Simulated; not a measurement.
# Mg_B in MgB2C2 (Pnnm), charge −1

Wanted: the geometry of Mg_B at charge −1 in MgB2C2 (Pnnm), and the states that it brings. We take a cell of 80 host atoms with 1 B taken out and 1 Mg put in.

Main program and level: unnamed code; plane-wave PAW DFT, PBEsol; relaxation and single points of a defect supercell at fixed charge in a uniform background.

### Step 1. Starting point

The cell holds 80 atoms: 17 Mg, 31 B and 32 C. Its edges and angles: a = 8.529 Å, b = 8.529 Å, c = 11.064 Å, α = 90.0°, β = 90.0°, γ = 65.6°. It derives from MgB2C2 (space group Pnnm). Nearest the centre at fractional (0.423, 0.807, 0.500): Mg49 at 0.00 Å, C59 at 1.57 Å, C54 at 1.59 Å, C34 at 1.59 Å, Mg44 at 2.42 Å, Mg22 at 2.44 Å, Mg42 at 2.44 Å, B28 at 2.71 Å. The cell carries charge −1.

Coordinates:

```xyz
80
Lattice="4.6170 7.1710 0.0000 -4.6170 7.1710 0.0000 0.0000 0.0000 11.0636" Properties=species:S:1:pos:R:3 pbc="T T T"
Mg   -2.3085    3.5855    1.3829
Mg    2.3085    3.5855    1.3829
Mg    0.0000    0.0000    0.0000
Mg    0.0000    7.1710    0.0000
B    -0.5350    5.2320    1.3829
B    -0.5350   12.4030    1.3829
B     0.5350    1.9390    1.3829
B     0.5350    9.1100    1.3829
B    -1.7735    8.8175    0.0000
B     2.8435    8.8175    0.0000
B    -2.8435    5.5245    0.0000
B     1.7735    5.5245    0.0000
C    -0.9958    1.5835    1.3829
C    -0.9958    8.7545    1.3829
C     0.9958    5.5875    1.3829
C     0.9958   12.7585    1.3829
C    -1.3128    5.1690    0.0000
C     3.3043    5.1690    0.0000
C    -3.3043    9.1730    0.0000
C     1.3128    9.1730    0.0000
Mg   -2.3085    3.5855    4.1488
Mg    2.3085    3.5855    4.1488
Mg    0.0000    0.0000    2.7659
Mg    0.0000    7.1710    2.7659
B    -0.5350    5.2320    4.1488
B    -0.5350   12.4030    4.1488
B     0.5350    1.9390    4.1488
B     0.5350    9.1100    4.1488
B    -1.7735    8.8175    2.7659
B     2.8435    8.8175    2.7659
B    -2.8435    5.5245    2.7659
B     1.7735    5.5245    2.7659
C    -0.9958    1.5835    4.1488
C    -0.9958    8.7545    4.1488
C     0.9958    5.5875    4.1488
C     0.9958   12.7585    4.1488
C    -1.3128    5.1690    2.7659
C     3.3043    5.1690    2.7659
C    -3.3043    9.1730    2.7659
C     1.3128    9.1730    2.7659
Mg   -2.3085    3.5855    6.9147
Mg    2.3085    3.5855    6.9147
Mg    0.0000    0.0000    5.5318
Mg    0.0000    7.1710    5.5318
B    -0.5350    5.2320    6.9147
B    -0.5350   12.4030    6.9147
B     0.5350    1.9390    6.9147
B     0.5350    9.1100    6.9147
Mg   -1.7735    8.8175    5.5318
B     2.8435    8.8175    5.5318
B    -2.8435    5.5245    5.5318
B     1.7735    5.5245    5.5318
C    -0.9958    1.5835    6.9147
C    -0.9958    8.7545    6.9147
C     0.9958    5.5875    6.9147
C     0.9958   12.7585    6.9147
C    -1.3128    5.1690    5.5318
C     3.3043    5.1690    5.5318
C    -3.3043    9.1730    5.5318
C     1.3128    9.1730    5.5318
Mg   -2.3085    3.5855    9.6806
Mg    2.3085    3.5855    9.6806
Mg    0.0000    0.0000    8.2977
Mg    0.0000    7.1710    8.2977
B    -0.5350    5.2320    9.6806
B    -0.5350   12.4030    9.6806
B     0.5350    1.9390    9.6806
B     0.5350    9.1100    9.6806
B    -1.7735    8.8175    8.2977
B     2.8435    8.8175    8.2977
B    -2.8435    5.5245    8.2977
B     1.7735    5.5245    8.2977
C    -0.9958    1.5835    9.6806
C    -0.9958    8.7545    9.6806
C     0.9958    5.5875    9.6806
C     0.9958   12.7585    9.6806
C    -1.3128    5.1690    8.2977
C     3.3043    5.1690    8.2977
C    -3.3043    9.1730    8.2977
C     1.3128    9.1730    8.2977
```

The host's dielectric constants go in as inputs: (10.49, 6.47, 9.37) for the electrons alone, (15.98, 10.31, 13.23) with the ions, computed on the host (DFPT, PBEsol).

The cell's shortest repeat is 8.5 Å.

### Step 2. Geometry, PBEsol

The atoms start from small random displacements, which break the site symmetry. Forces are taken at the zone centre alone. The cell holds 1 electron more than the neutral one, with a uniform background that keeps it neutral on the whole.

File qm1.relax/input.yaml:

```yaml
crystal:
  lattice:
    - [4.61704896, 7.1710112, 0.0]
    - [-4.61704896, 7.1710112, 0.0]
    - [0.0, 0.0, 2.76589616]
  atoms:
    - { symbol: Mg, position: [0.0, 0.5, 0.5] }
    - { symbol: Mg, position: [0.5, 0.0, 0.5] }
    - { symbol: Mg, position: [0.0, 0.0, 0.0] }
    - { symbol: Mg, position: [0.5, 0.5, 0.0] }
    - { symbol: B, position: [0.30686491, 0.42274145, 0.5] }
    - { symbol: B, position: [0.80686491, 0.92274145, 0.5] }
    - { symbol: B, position: [0.19313509, 0.07725855, 0.5] }
    - { symbol: B, position: [0.69313509, 0.57725855, 0.5] }
    - { symbol: B, position: [0.42274145, 0.80686491, 0.0] }
    - { symbol: B, position: [0.92274145, 0.30686491, 0.0] }
    - { symbol: B, position: [0.07725855, 0.69313509, 0.0] }
    - { symbol: B, position: [0.57725855, 0.19313509, 0.0] }
    - { symbol: C, position: [0.00257364, 0.21824658, 0.5] }
    - { symbol: C, position: [0.50257364, 0.71824658, 0.5] }
    - { symbol: C, position: [0.49742636, 0.28175342, 0.5] }
    - { symbol: C, position: [0.99742636, 0.78175342, 0.5] }
    - { symbol: C, position: [0.21824658, 0.50257364, 0.0] }
    - { symbol: C, position: [0.71824658, 0.00257364, 0.0] }
    - { symbol: C, position: [0.28175342, 0.99742636, 0.0] }
    - { symbol: C, position: [0.78175342, 0.49742636, 0.0] }
  supercell: [1, 1, 4]
  defects: [{ substitution: { at: 48, symbol: Mg } }]
total_charge: -1
basis:
  ecutwfc: 420
  xc_grid: 2
hamiltonian:
  xc: pbesol
kpoints:
  mp_grid: { grid: [1, 1, 1] }
scf:
  occupations: { method: fixed }
  max_iter: 100
output:
  forces: true
  charged_corrections:
    epsilon: [10.49, 6.47, 9.37]
    static_epsilon: [15.98, 10.31, 13.23]
relax:
  f_tol: 0.02
  max_steps: 80
  random_displacement: { seed: 1510 }
checkpoint:
  write: "../qm1.relax.run"
  compress: false
  write_wavefunctions: true
  write_every: 100000
```

Started as:

```bash
dft run input.yaml --threads 4 --pin off --max-ram 6594MiB --backend cpu --events-out ev --progress --plain --runs-dir out
```

Numbers of over 12 decimals in the logs are rounded to 6 here.

The log of the run:

```text
[... repeated set-up lines and file paths are left out, and long positions are rounded to six places ...]
Engine: dft, aarch64-unknown-linux-gnu
Pseudopotentials: kind: paw
Pseudopotential: Mg, paw, valence charge 10, recommended cutoff 420 eV (normal), Mg.paw
Pseudopotential: B, paw, valence charge 3, recommended cutoff 420 eV (normal), B.paw
Pseudopotential: C, paw, valence charge 4, recommended cutoff 420 eV (normal), C.paw
Functional definition: PBEsol
  exchange = pbesol_x
  correlation = pbesol_c
Crystal: 80 atoms, lattice volume = 732.606 Å³
Basis set: ecut = 420 eV, 14317 PW (Γ), exchange–correlation on 120×120×150 points (8 copies of the dense FFT grid, shifted against one another)
Bands: 276, of which v1, the nominal top of the filled ones, is band 196 counted from 1 (195 counted from 0)
Symmetry: 1 space group operations
k-points: 1
Non-local potential: Mg, projectors of the file, l = 0: 3, l = 1: 2, l = 2: 1
Non-local potential: B, projectors of the file, l = 0: 2, l = 1: 2, l = 2: 1
Non-local potential: C, projectors of the file, l = 0: 2, l = 1: 2, l = 2: 1
PAW form: soft (Blöchl's): semilocal exchange-correlation on the pseudo side does not see the compensation charge
PAW frozen core: Mg, regenerated for the run's functional, and the local potential with it (the file was generated under x = pbe(κ = 0.804, μ = 0.219515), c = pbe(β = 0.066725))
PAW frozen core: B, regenerated for the run's functional, and the local potential with it (the file was generated under x = pbe(κ = 0.804, μ = 0.219515), c = pbe(β = 0.066725))
PAW frozen core: C, regenerated for the run's functional, and the local potential with it (the file was generated under x = pbe(κ = 0.804, μ = 0.219515), c = pbe(β = 0.066725))
PAW one-centre angular grid: Mg, 110 points (default); XC on 64 Gauss nodes
PAW one-centre angular grid: B, 110 points (default); XC on 64 Gauss nodes
PAW one-centre angular grid: C, 110 points (default); XC on 64 Gauss nodes
Initial density: superposition of atomic densities (neutral atoms scaled as one to the charged cell's electrons: chi_scale 0, normalization atom), corrected by the library's trained network
Initial wavefunctions: pseudopotential atomic-orbital guess
Functional: x = pbesol(κ = 0.804, μ = 0.123457), c = pbesol(β = 0.046)
SCF iter   1: F=—  HF=-45117.383411 eV  |F-HF|=—  |Δ(HF+E_count)|=         —  Δρ=1.02e-2  dr2=7.19e-1  ethr=1.77e-3  ⟨swp⟩=5.0  Hψ=894  notcnv=0  defer=76
preconditioner: auto → Resta (q_TF=auto, 2.458 Å⁻¹)  ε∞=4.2  [insulator: Δε(μ)=0.629 eV  Ē_g=12.261 eV  n_scr=194 (ndim 8)  ℏωp=22.0 eV  f_vac=0.004  ε∞_Penn≈4.2]
SCF iter   2: F=—  HF=-45117.218890 eV  |F-HF|=—  |Δ(HF+E_count)|=   1.65e-1  Δρ=5.14e-3  dr2=1.54e-1  ethr=1.84e-4  ⟨swp⟩=3.0  Hψ=465  notcnv=0  defer=78
SCF iter   3: F=—  HF=-45117.185963 eV  |F-HF|=—  |Δ(HF+E_count)|=   3.29e-2  Δρ=1.68e-3  dr2=3.52e-2  ethr=3.93e-5  ⟨swp⟩=2.0  Hψ=331  notcnv=0  defer=78
SCF iter   4: F=—  HF=-45117.180611 eV  |F-HF|=—  |Δ(HF+E_count)|=   5.35e-3  Δρ=4.47e-4  dr2=2.03e-3  ethr=8.97e-6  ⟨swp⟩=3.0  Hψ=314  notcnv=0  defer=78
SCF iter   5: F=—  HF=-45117.180736 eV  |F-HF|=—  |Δ(HF+E_count)|=   1.25e-4  Δρ=1.46e-4  dr2=1.58e-4  ethr=5.17e-7  ⟨swp⟩=2.0  Hψ=295  notcnv=0  defer=78
SCF iter   6: F=—  HF=-45117.180777 eV  |F-HF|=—  |Δ(HF+E_count)|=   4.08e-5  Δρ=4.94e-5  dr2=2.66e-5  ethr=4.04e-8  ⟨swp⟩=2.0  Hψ=322  notcnv=0  defer=78
SCF iter   7: F=-45117.180778 eV  HF=-45117.180778 eV  |F-HF|=2.21e-7  |Δ(HF+E_count)|=   8.46e-7  Δρ=1.34e-5  dr2=1.90e-6  ethr=2.55e-9  ⟨swp⟩=4.0  Hψ=773  notcnv=0
SCF 1 converged in 7 iterations: F = -45117.180778 eV  dr2 = 1.90e-6
  greatest PAW one-centre occupation: 1.006 electrons in one spin orbital (limit 2), on the Mg atom at site 48 (counted from 0), in its partial waves of l = 1
relax step   1: F+E_penalty+E_count = -45117.18077778 eV  Δ(F+E_penalty+E_count) = +0.000e0 eV  max|allowed force component| = 1.513e1 eV/Å  Δτ_max = 0.0000 Å  (7 SCF iters, dr2 threshold 1.00e-5 eV, accepted)
[... the SCF cycles and remarks between the steps are left out from here to the last step ...]
relax step   2: F+E_penalty+E_count = -45126.67156337 eV  Δ(F+E_penalty+E_count) = -9.491e0 eV  max|allowed force component| = 6.706e0 eV/Å  Δτ_max = 0.1754 Å  (6 SCF iters, dr2 threshold 1.00e-4 eV, accepted)
relax step   3: F+E_penalty+E_count = -45130.19411834 eV  Δ(F+E_penalty+E_count) = -3.523e0 eV  max|allowed force component| = 2.261e0 eV/Å  Δτ_max = 0.1984 Å  (5 SCF iters, dr2 threshold 1.00e-4 eV, accepted)
relax step   4: F+E_penalty+E_count = -45131.04809854 eV  Δ(F+E_penalty+E_count) = -8.540e-1 eV  max|allowed force component| = 1.282e0 eV/Å  Δτ_max = 0.1950 Å  (5 SCF iters, dr2 threshold 1.00e-4 eV, accepted)
relax step   5: F+E_penalty+E_count = -45131.45169417 eV  Δ(F+E_penalty+E_count) = -4.036e-1 eV  max|allowed force component| = 6.804e-1 eV/Å  Δτ_max = 0.1950 Å  (5 SCF iters, dr2 threshold 1.00e-4 eV, accepted)
relax step   6: F+E_penalty+E_count = -45131.80663605 eV  Δ(F+E_penalty+E_count) = -3.549e-1 eV  max|allowed force component| = 5.767e-1 eV/Å  Δτ_max = 0.2000 Å  (5 SCF iters, dr2 threshold 1.00e-4 eV, accepted)
relax step   7: F+E_penalty+E_count = -45131.92072440 eV  Δ(F+E_penalty+E_count) = -1.141e-1 eV  max|allowed force component| = 1.041e-1 eV/Å  Δτ_max = 0.1375 Å  (5 SCF iters, dr2 threshold 9.37e-5 eV, accepted)
relax step   8: F+E_penalty+E_count = -45131.92411952 eV  Δ(F+E_penalty+E_count) = -3.395e-3 eV  max|allowed force component| = 5.729e-2 eV/Å  Δτ_max = 0.0189 Å  (6 SCF iters, dr2 threshold 6.77e-7 eV, accepted)
SCF iter   1: F=—  HF=-45131.925485 eV  |F-HF|=—  |Δ(HF+E_count)|=         —  Δρ=6.02e-4  dr2=2.72e-3  ethr=5.48e-6  ⟨swp⟩=4.0  Hψ=470  notcnv=0  defer=78
SCF iter   2: F=—  HF=-45131.924855 eV  |F-HF|=—  |Δ(HF+E_count)|=   6.30e-4  Δρ=2.88e-4  dr2=4.42e-4  ethr=6.94e-7  ⟨swp⟩=2.0  Hψ=288  notcnv=0  defer=78
SCF iter   3: F=—  HF=-45131.924740 eV  |F-HF|=—  |Δ(HF+E_count)|=   1.16e-4  Δρ=4.74e-5  dr2=1.17e-5  ethr=1.13e-7  ⟨swp⟩=2.0  Hψ=325  notcnv=0  defer=76
SCF iter   4: F=—  HF=-45131.924893 eV  |F-HF|=—  |Δ(HF+E_count)|=   1.54e-4  Δρ=1.37e-5  dr2=1.78e-6  ethr=2.98e-9  ⟨swp⟩=2.0  Hψ=328  notcnv=0  defer=76
SCF iter   5: F=—  HF=-45131.924893 eV  |F-HF|=—  |Δ(HF+E_count)|=   1.27e-7  Δρ=5.00e-6  dr2=2.85e-7  ethr=4.53e-10  ⟨swp⟩=2.0  Hψ=312  notcnv=0  defer=76
SCF iter   6: F=-45131.924893 eV  HF=-45131.924893 eV  |F-HF|=1.90e-8  |Δ(HF+E_count)|=   4.46e-9  Δρ=1.83e-6  dr2=4.13e-8  ethr=2.55e-11  ⟨swp⟩=4.0  Hψ=702  notcnv=0
SCF 9 converged in 6 iterations: F = -45131.924893 eV  dr2 = 4.13e-8
relax step   9: F+E_penalty+E_count = -45131.92489317 eV  Δ(F+E_penalty+E_count) = -7.736e-4 eV  max|allowed force component| = 1.120e-2 eV/Å  Δτ_max = 0.0086 Å  (6 SCF iters, accepted)
NSCF: frozen V_eff on 1 k-points
the band table was solved once a step of the walk had ended and its energy, with any forces and stress, was formed, with the checks that follow a solve (1273 applications of the Hamiltonian). They found nothing against the state; [...]
SCF converged after 6 iterations
Free energy (F): -45131.924893 eV
Harris-Foulkes:  -45131.924893 eV  (|F-HF|=1.90e-8)
Internal energy: -45131.924893 eV  (E = F + TS)
E sigma→0 (E₀):  -45131.924893 eV
Fermi energy:    8.738867 eV
--- Per-component energies (eV) ---
  E_band       = -5119.079297
  E_kinetic    = 5747.304106
  E_local      = -31426.227081  (includes V_loc(G=0)·N_el)
  E_nonlocal   = 2857.281812
  E_hartree    = 11098.314926
  E_xc         = -3047.205255
  E_vxc        = -3766.958936  (∫ρ·V_xc dr)
  E_paw        = -10157.468945  (= ΣΔE_a)
  E_vpaw       = -727.111152  (= ΣTr[D̂ρ^β])
  E_aug_tail   = 0.000137  (compensation charges beyond the density's cutoff)
  E_ewald      = -20206.056506
  E_core_change = 2.131914  (= ΣΔE_core)
  E_smearing   = -0.000000  (= −TS)
  E_closure    = -0.000000  (closes the sum)
  E_deformation_potential = -16.748747  (in the stress; not in F)
  Σ components = -45131.924893   (vs F -45131.924893, Δ=0.00e0)
--- Forces (eV/Å), atoms counted from 1 ---
  atom   1  Mg     0.00036791     0.00413344     0.00218521
  atom   2  Mg     0.00125987     0.00107223    -0.00022547
  [... 19 atoms left out ...]
  atom  22  Mg     0.00117710     0.00263342    -0.00093817
  [... 5 atoms left out ...]
  atom  28  B      0.00659731     0.00139268     0.00160932
  [... 5 atoms left out ...]
  atom  34  C     -0.00168649    -0.00172097    -0.00126404
  [... 7 atoms left out ...]
  atom  42  Mg     0.00060205     0.00115721     0.00084516
  [... 1 atom left out ...]
  atom  44  Mg     0.00371760     0.00157501     0.00007347
  [... 2 atoms left out ...]
  atom  47  B     -0.00057445    -0.00205319    -0.00295403
  atom  48  B      0.00589892     0.00168546    -0.00103092
  atom  49  Mg    -0.00565167     0.00544791     0.00184571
  [... 4 atoms left out ...]
  atom  54  C     -0.00096250    -0.00406252    -0.00208026
  [... 4 atoms left out ...]
  atom  59  C     -0.00551127    -0.00639130    -0.00098916
  [... 21 atoms left out ...]
  max |Σ_I F_I| component: 5.21e-5 eV/Å
--- Charged-cell corrections in eV (Makov–Payne, q = -1.000 e, ε = [15.980, 10.310, 13.230]) ---
  F (periodic)     = -45131.924893  (uncorrected; the corrections below are reported, never added to it)
  E_corr1          = +0.170678  (monopole, q²α_M/2ε̄L, of the cell on which ε is isotropic)
  F Makov-Payne    = -45131.754215  (F + E_corr1; no measured alignment; for a localised charge, not one spread in a band: unchecked)
  no potential alignment in this run, which stands beside a crystal: run the host's input off dft write-host-input, and read the two finished runs by dft place-levels (neither reads a slab, a wire or a sheet, whose cell leaves a vacuum)
--- Band table (eV) ---
  k-point 0: bands = ["-66.8187", "-66.7492", "-66.7458", "-66.6902", [... 268 left out ...] "17.4438", "17.5047", "17.6213", "17.6879"]
--- Relaxed structure (9 steps of the walk, 9 accepted, 0 SCFs on fresh bases) ---
  F+E_penalty+E_count = -45131.92489317 eV   max|allowed force component| = 1.120e-2 eV/Å
  atoms:
    - { symbol: Mg, position: [0.005449, 0.500216, 0.124284] }
    - { symbol: Mg, position: [0.500693, -0.003741, 0.125974] }
    [... 19 atoms left out ...]
    - { symbol: Mg, position: [0.506825, -0.031560, 0.379364] }
    [... 5 atoms left out ...]
    - { symbol: B, position: [0.693256, 0.585898, 0.371822] }
    [... 5 atoms left out ...]
    - { symbol: C, position: [0.499341, 0.699660, 0.362854] }
    [... 7 atoms left out ...]
    - { symbol: Mg, position: [0.506835, -0.031564, 0.620128] }
    [... 1 atom left out ...]
    - { symbol: Mg, position: [0.536385, 0.477049, 0.499738] }
    [... 2 atoms left out ...]
    - { symbol: B, position: [0.193303, 0.093524, 0.623375] }
    - { symbol: B, position: [0.693252, 0.585906, 0.627655] }
    - { symbol: Mg, position: [0.310824, 0.794190, 0.499722] }
    [... 4 atoms left out ...]
    - { symbol: C, position: [0.499347, 0.699706, 0.636637] }
    [... 4 atoms left out ...]
    - { symbol: C, position: [0.285263, 1.053081, 0.499747] }
    [... 21 atoms left out ...]
```

Wall time 28 s (4 threads of Arm Neoverse V2, shared host); peak memory 0.93 GiB.

Relaxation path:

| step | energy less that of the first step (eV) | largest force component (eV/Å) |
| --- | --- | --- |
| 1 | 0.0000 | 15.1306 |
| 2 | -9.4908 | 6.7058 |
| 3 | -13.0133 | 2.2614 |
| 4 | -13.8673 | 1.2819 |
| 5 | -14.2709 | 0.6804 |
| 6 | -14.6259 | 0.5767 |
| 7 | -14.7399 | 0.1041 |
| 8 | -14.7433 | 0.0573 |
| 9 | -14.7441 | 0.0112 |

The atoms that moved most (Å, from the sites as typed, ahead of the random displacement, the mean shift of all atoms taken out):

| atom | dx | dy | dz | length |
| --- | --- | --- | --- | --- |
| Mg49 | -0.466 | -0.898 | 0.000 | 1.012 |
| C59 | -0.249 | 0.420 | 0.000 | 0.488 |
| Mg43 | -0.368 | -0.055 | 0.000 | 0.372 |
| Mg44 | 0.266 | 0.092 | 0.000 | 0.282 |
| Mg22 | 0.169 | -0.182 | 0.051 | 0.254 |
| Mg42 | 0.169 | -0.182 | -0.051 | 0.254 |
| C34 | 0.063 | -0.161 | -0.132 | 0.217 |
| C54 | 0.063 | -0.160 | 0.132 | 0.217 |

The largest force component ends at 0.0112 eV/Å, within the tolerance of 0.02 eV/Å. The energy fell by 14.74 eV, counted from the randomly displaced start.

Neighbours of Mg49 at the end:

| atom | distance (Å) |
| --- | --- |
| C34 | 2.111 |
| C54 | 2.111 |
| C59 | 2.127 |
| B51 | 2.450 |
| Mg44 | 2.590 |
| B27 | 2.697 |
| B47 | 2.697 |
| C57 | 2.835 |
| Mg43 | 2.861 |

(Continued in part 2 of 2.)

[Logs are printed without paths, hosts, clocks, repeated set-up lines and the standing remarks that a program may print on its own settings, such as how far it seeks lower states.]

[Hosts, paths, dates, database ids (printed as entryN), source tags and the programs' standing remarks are cut or masked in the printed files.]

[A defect's name tells the site on which it was built; relaxed atoms can leave that site.]

[For some hosts the program warned that the k-mesh of the response run may be too coarse for force constants and the static dielectric constant; such warnings are not shown here.]
